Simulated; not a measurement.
# NaGaSi2O6 (C2/c): V_Na, q = +1, part 3 of 3

Wanted: the geometry of V_Na at charge +1 in NaGaSi2O6 (C2/c), and the states that it brings. We take a cell of 40 host atoms with 1 Na taken out.

Plane-wave PAW DFT, PBEsol; relaxation and single points of a defect supercell at fixed charge in a uniform background.

So far. Step 2 (Relaxation, PBEsol): After 60 cycles the residual stands at 0.37, against 0.13 at cycle 31 and a least value of 0.13. The cap of 60 cycles in the input ended the loop.

## 4. Single point

Level of this step: plane-wave PAW DFT, PBEsol; single point of a charged defect supercell on the structure relaxed with PBEsol; PAW set soft_1.

This run also reports how far each state near the gap is spread, and the spin density at the nuclei.

qp1_M2.point/input.yaml reads:

```yaml
crystal:
  checkpoint: "../qp1_M2.relax_smeared.run"
  host: checkpoint
total_charge: 1
basis:
  ecutwfc: 420
  xc_grid: 2
hamiltonian:
  xc: pbesol
  pseudopotentials: { kind: paw, paw: { folder: soft_1 }, xc_functional: pbe }
kpoints:
  mp_grid: { grid: [1, 1, 1] }
magnetization:
  spin_polarized: true
  initial_magnetization: 2
  spin_locking: { lock_magnetization: hard }
scf:
  occupations: { method: fermi_dirac, width: 0.01 }
  max_iter: 60
output:
  forces: true
  eigenvalues: true
  charged_corrections:
    epsilon: [3.09, 3.09, 3.12]
    static_epsilon: [[8.29, 0.0, -0.27], [0.0, 7.97, 0.0], [-0.27, 0.0, 8.09]]
    defect_position: [0.300183, 0.699817, 0.625]
  eigenstates: { localisation: true }
  populations: true
  efg: {}
checkpoint:
  read: "../qp1_M2.relax_smeared.run"
  write: "../qp1_M2.point.run"
  compress: false
  write_wavefunctions: false
  write_every: 100000
```

The run is started by

```console
$ dft run input.yaml --threads 4 --pin off --max-ram 15073MiB --backend cpu --events-out ev --progress --plain --runs-dir out
```

Numbers of over 12 decimals in the logs are rounded to 6 here.

What it wrote:

```text
[...]
crystal.checkpoint: the structure is that of <dir>, a `relax` run, at its step 7: its result, under pbesol at a charge of 1 e; 39 atoms read, 0 with a starting moment; crystal.structure_sha256 for this input is
[...]
Crystal: 39 atoms, lattice volume = 421.622 Å³
Basis set: ecut = 420 eV, 8229 PW (Γ), exchange–correlation on 90×90×144 points (8 copies of the dense FFT grid, shifted against one another)
Bands: 167, of which v1, the nominal top of the filled ones, is band 127 counted from 1 (126 counted from 0)
Symmetry: 1 space group operations
[...]
k-points: 1
[...]
Stability of the state it starts from, as read at its close in the collinear treatment: not read negative (Ritz values of 1 − χ₀K, real part plus size of imaginary part, from 1.0 to 1.2, by its mixing steps under no symmetry); [...]
Starting moments: Σ|m| = 2 μB on 39 of 39 sites; this step starts from the density that it was given
[...]
SCF iter   1: F=—  HF=-37872.061087 eV  |F-HF|=—  |Δ(HF+E_count)|=         —  Δρ=1.25e-6 (↑5.69e-7 ↓1.25e-6)  dr2=1.47e-8  dr2_m=1.19e-9  M=2.000 μB ∫|m|=2.206 μB  β_m=0.30  ethr=1.81e-11  ⟨swp⟩=3.0  Hψ=818  notcnv=0
[...]
SCF iter   2: F=-37872.061087 eV  HF=-37872.061087 eV  |F-HF|=4.57e-9  |Δ(HF+E_count)|=   1.85e-9  Δρ=1.15e-6 (↑4.68e-7 ↓1.15e-6)  dr2=1.27e-8  dr2_m=1.06e-9  M=2.000 μB ∫|m|=2.206 μB  ethr=5.78e-12  ⟨swp⟩=2.0  Hψ=596  notcnv=0
SCF 1 converged in 2 iterations: F = -37872.061087 eV  dr2 = 1.27e-8
[...]
SCF converged after 2 iterations
[...]
Magnetization: 2.0000 μB (128.0000 up, 126.0000 down)
Absolute magnetization: 2.2054 μB (∫|ρ↑−ρ↓|, with the PAW one-centre terms)
[...]
Per-site moments (μB) at R_I (Å): [(-1.0813769339754327e-5, 0.979861), (-9.786848952345399e-5, 0.977912), (0.00153263, 0.791317), [... 36 left out ...]
Free energy (F): -37872.061087 eV
[...]
Internal energy: -37872.057600 eV  (E = F + TS)
E sigma→0 (E₀):  -37872.059344 eV
Entropy (-TS):   -0.003487 eV (-0.089 meV/atom)
Fermi energy:    5.076710 (↑ 7.325513, ↓ 5.076710) eV
[...]
--- Forces (eV/Å), atoms counted from 1 ---
  atom   1  Na    -0.00017164    -0.00109123    -0.00011645
  atom   2  Na    -0.00229955    -0.00057376    -0.00047969
  [... 2 atoms left out ...]
  atom   5  Si    -0.00084189     0.00012153    -0.00740266
  [... 3 atoms left out ...]
  atom   9  O     -0.00030464    -0.00234546     0.00498784
  [... 4 atoms left out ...]
  atom  14  O     -0.00230095    -0.00105168     0.00300735
  [... 11 atoms left out ...]
  atom  26  Si    -0.00203987    -0.00068857     0.00608705
  [... 2 atoms left out ...]
  atom  29  O     -0.00098523    -0.00141603    -0.00408472
  atom  30  O      0.00164307     0.00033218     0.00315206
  atom  31  O      0.00055422    -0.00024471    -0.00275645
  atom  32  O      0.00232321    -0.00075441    -0.00362277
  [... 3 atoms left out ...]
  atom  36  O     -0.00231444     0.00142854    -0.00343002
  atom  37  O      0.00306534     0.00098094     0.00486157
  [... 2 atoms left out ...]
  max |Σ_I F_I| component: 4.82e-5 eV/Å
--- PAW observables at the nuclei: V_zz in 10²¹ V/m², potentials from the cell's mean, atoms counted from 1 ---
  [... 8 lines on atoms farther from the defect left out ...]
  atom   5  Si V_zz =    -2.263074   η = 0.1312   by run symmetry: allowed
            electrostatic potential = -1357.697204 V   contact ρ = 12818.519798 e/Å³   contact ρ_s (e/Å³): all electrons -0.130378, valence -0.133595
  [... 6 lines on atoms farther from the defect left out ...]
  atom   9  O  V_zz =    +8.015584   η = 0.1374   by run symmetry: allowed
[...]
atom  14  O  V_zz =    -7.878242   η = 0.4001   by run symmetry: allowed
[...]
atom  26  Si V_zz =    -2.263607   η = 0.1312   by run symmetry: allowed
[...]
atom  29  O  V_zz =    +8.017610   η = 0.1370   by run symmetry: allowed
[...]
atom  30  O  V_zz =    +7.446466   η = 0.5215   by run symmetry: allowed
[...]
atom  31  O  V_zz =    +7.446717   η = 0.5208   by run symmetry: allowed
[...]
atom  32  O  V_zz =    -7.878357   η = 0.4003   by run symmetry: allowed
[...]
atom  36  O  V_zz =    -7.414733   η = 0.4273   by run symmetry: allowed
[...]
atom  37  O  V_zz =    -7.413377   η = 0.4275   by run symmetry: allowed
[...]
--- Charged-cell corrections in eV (Makov–Payne, q = +1.000 e, ε = [3.090, 3.090, 3.120] of the electrons, [[8.290, 0.000, -0.270], [0.000, 7.970, 0.000], [-0.270, 0.000, 8.090]] with the ions) ---
[...]
F Makov-Payne    = n/a  (the rows are of the electrons' constant alone; dft place-levels tells what screens the charge)
[...]
--- Band table (eV) ---
[...]
--- Löwdin populations: 39 sites ---
  site symbol       q [e]    m [muB]
     0     Na      8.2076    -0.0015
     1     Na      8.2080    -0.0016
  [... 2 atoms left out ...]
     4     Si      2.3496    -0.0161
  [... 3 atoms left out ...]
     8      O      6.7113     0.0621
  [... 4 atoms left out ...]
    13      O      6.6266     0.2668
  [... 11 atoms left out ...]
    25     Si      2.3496    -0.0161
  [... 2 atoms left out ...]
    28      O      6.7114     0.0620
    29      O      6.6748     0.1154
    30      O      6.6748     0.1153
    31      O      6.6266     0.2667
  [... 3 atoms left out ...]
    35      O      6.6650     0.0394
    36      O      6.6650     0.0395
  [... 2 atoms left out ...]
  spilling = 0.007999 (of n_electrons = 254.000000)
```

Run time: 7.3 s. Hardware: 4 threads of Arm Neoverse V1, shared host; peak memory 0.75 GiB; 26 s of CPU time.

From eigenstates.tsv, first k-point; energies on the run's zero. The participation number counts the atoms that a state is spread over, of 39; bands count from 0.

```tsv
spin	band	energy (eV)	occupation	participation	largest share on	share
down	120	4.653	1.00	9.7	O33	0.22
down	121	4.705	1.00	9.7	O13	0.17
down	122	4.834	1.00	10.8	O15	0.16
down	123	4.859	1.00	12.1	O16	0.14
down	124	4.975	1.00	15.5	O13	0.10
down	125	5.045	0.96	12.5	O15	0.14
down	126	5.108	0.04	18.1	O32	0.11
down	127	5.180	0.00	10.4	O34	0.17
down	128	9.778	0.00	33.0	Ga3	0.06
down	129	11.428	0.00	12.7	Ga4	0.17
down	130	11.480	0.00	12.9	Ga3	0.18
up	122	4.609	1.00	11.8	O33	0.17
up	123	4.703	1.00	11.1	O34	0.14
up	124	4.764	1.00	16.5	O15	0.11
up	125	4.835	1.00	15.2	O33	0.12
up	126	4.840	1.00	18.8	O15	0.11
up	127	4.915	1.00	9.6	O15	0.20
up	128	9.736	0.00	33.0	Ga3	0.06
up	129	11.380	0.00	12.6	Ga4	0.17
up	130	11.433	0.00	12.9	Ga3	0.18
up	131	12.191	0.00	17.1	Ga22	0.11
up	132	12.935	0.00	33.9	Ga3	0.04
```

Under PBEsol at the zone centre alone, the highest filled state is spin down, spread over 12 of 39 atoms, and the lowest empty one, 0.06 eV above it, is spin down, spread over 18 of 39 atoms.

Valence electrons by atom (Löwdin), nearest atoms first, with the excess over far atoms of the same element, which can also hold differences between inequivalent host sites (the log counts sites from 0):

```tsv
atom	distance from the centre (Å)	electrons	excess
O31	2.42	6.675	-0.041
O30	2.42	6.675	-0.041
O36	2.43	6.665	-0.051
O37	2.44	6.665	-0.051
O32	2.53	6.627	-0.089
O14	2.53	6.627	-0.089
O29	2.82	6.711	-0.005
O9	2.84	6.711	-0.005
```

The largest moments in the atoms' spheres: O14 0.19, O32 0.19, O34 0.17, O35 0.17, O30 0.09, O31 0.09 μB.

Isotropic hyperfine couplings from the contact spin densities (Fermi contact term with core polarisation, no dipolar part), the largest:

```tsv
atom	isotope	distance from the centre (Å)	contact spin density (e/Å³)	A (MHz)
Ga4	69Ga	3.16	-0.286	-22.8
Ga23	69Ga	3.15	-0.286	-22.8
Ga22	69Ga	3.37	-0.273	-21.8
Ga3	69Ga	6.03	-0.139	-11.1
Si5	29Si	3.05	-0.130	8.6
Si26	29Si	3.05	-0.130	8.6
Si27	29Si	3.18	-0.125	8.2
Si25	29Si	3.19	-0.125	8.2
O14	17O	2.53	0.107	-4.8
O32	17O	2.53	0.107	-4.8
```

## 5. A series in cutoff

qp1_M2.s0/input.yaml, as its differences from qp1_M2.point/input.yaml of step 4:

```diff
@@ -5,3 +5,3 @@
 basis:
-  ecutwfc: 420
+  ecutwfc: 250
   xc_grid: 2
@@ -26,8 +26,4 @@
     defect_position: [0.300183, 0.699817, 0.625]
-  eigenstates: { localisation: true }
-  populations: true
-  efg: {}
 checkpoint:
-  read: "../qp1_M2.relax_smeared.run"
-  write: "../qp1_M2.point.run"
+  write: "../qp1_M2.s0.run"
   compress: false
```

Single points on the same structure, on Arm Neoverse V1, shared host:

```tsv
setting	threads	energy less the last (eV)	largest force (eV/Å)	SCF cycles	time	peak memory (GiB)
250	4	38.2905	0.257	23	5.5 s	0.50
300	4	8.6864	0.050	22	6.4 s	0.56
350	4	1.6684	0.013	24	8.2 s	0.63
600	4	0.0127	0.007	22	14 s	1.1
700	4	0.0063	0.007	23	18 s	1.3
800	4	0.0000	0.007	22	19 s	1.4
```

From the caveats of place-levels on the PBEsol run of this state at the zone centre alone, each cut to its opening words:

- charge +1 (2 μB): it parts from the run at its places by a charge that spreads by about 4 Å along one vector (1.7 Å or more is wide), by its potential at epsilon [3.09, 3.09, [...]
- charge +1 (2 μB): its only k-point is the zone centre, where a defect's energies can be off by tenths of an eV or more
- charge +1 (2 μB): a band-filling correction moves a carrier to the host's band edge, which changes its energy by -0.033 eV
- charge +1 (2 μB): the far atoms show a dipole or second moment of the defect's charge, for which the correction takes or leaves out 0.125 eV: further moments aren't read, and [...]
- charge +1 (2 μB): its displacements don't fall off away from the defect: farther atoms stand 0.01 Å off the host's places

## 6. Outcome

```json
{
  "charge": "+1",
  "total moment": "2.00 μB, locked in the input",
  "energy gained in the first finished relaxation of this state as set up": "2.61 eV, from the randomly displaced start",
  "largest displacement from the ideal sites": "0.13 Å",
  "atoms nearest to the centre": "O 2.42, O 2.42, O 2.43, O 2.44, O 2.53, O 2.53 Å",
  "highest filled state at the first k-point": "spin down, spread over 12 of 39 atoms",
  "lowest empty state at the first k-point": "0.06 eV above it, spin down, spread over 18 of 39 atoms",
  "largest moment in an atom's sphere": "0.19 μB on O14; 1 other comes within a tenth of that"
}
```

In words: At charge +1 the cell relaxes by 2.61 eV from its start (a figure that depends in part on that start) in its first finished relaxation; after the last one (PBEsol) atoms stand up to 0.13 Å from the ideal sites; at the first k-point the highest filled state is spread over 12 of 39 atoms and the lowest empty one lies 0.06 eV above it. place-levels (PBEsol) holds charge +1 at 2 μB (lowest) and 0 μB (0.07 eV over the lowest), and puts (+1/0) at 0.00 eV (with band filling) above the valence top, with a gap of 4.43 eV. The energy fell by 2.609 eV from the randomly displaced start; against the sites as typed, O32 ends farthest off, by 0.13 Å, once the mean shift is taken out. Against a neutral run at the same places, place-levels reads the difference in charge as wide (4.03 Å where it is widest against the cell, wide from 1.75 Å); the carrier so read can be that of either run. Under PBEsol at the zone centre alone, the place-levels run that reads this state adds a band-filling term of -0.03 eV, which it does where it finds carriers beyond a band edge of the host. Under PBEsol the spin or a carrier reads as spread out; as far as it is, those hyperfine couplings shrink as the cell grows and aren't those of a centre alone. Fixed occupations did not converge here, and a width of 0.01 eV did. Keep in mind: sampling at the zone centre alone can move energies of charged and open-shell states by tenths of an eV or more in cells of this size; the images are only 6.5 Å apart; PBEsol makes the gap too small and tends to spread out bound carriers.

[Logs are printed without paths, hosts, clocks, repeated set-up lines and the standing remarks that a program may print on its own settings, such as how far it seeks lower states.]

[Hosts, paths, dates, database ids (printed as entryN), source tags and the programs' standing remarks are cut or masked in the printed files.]

[A defect's name tells the site on which it was built; relaxed atoms can leave that site.]

[For some hosts the program warned that the k-mesh of the response run may be too coarse for force constants and the static dielectric constant; such warnings are not shown here.]
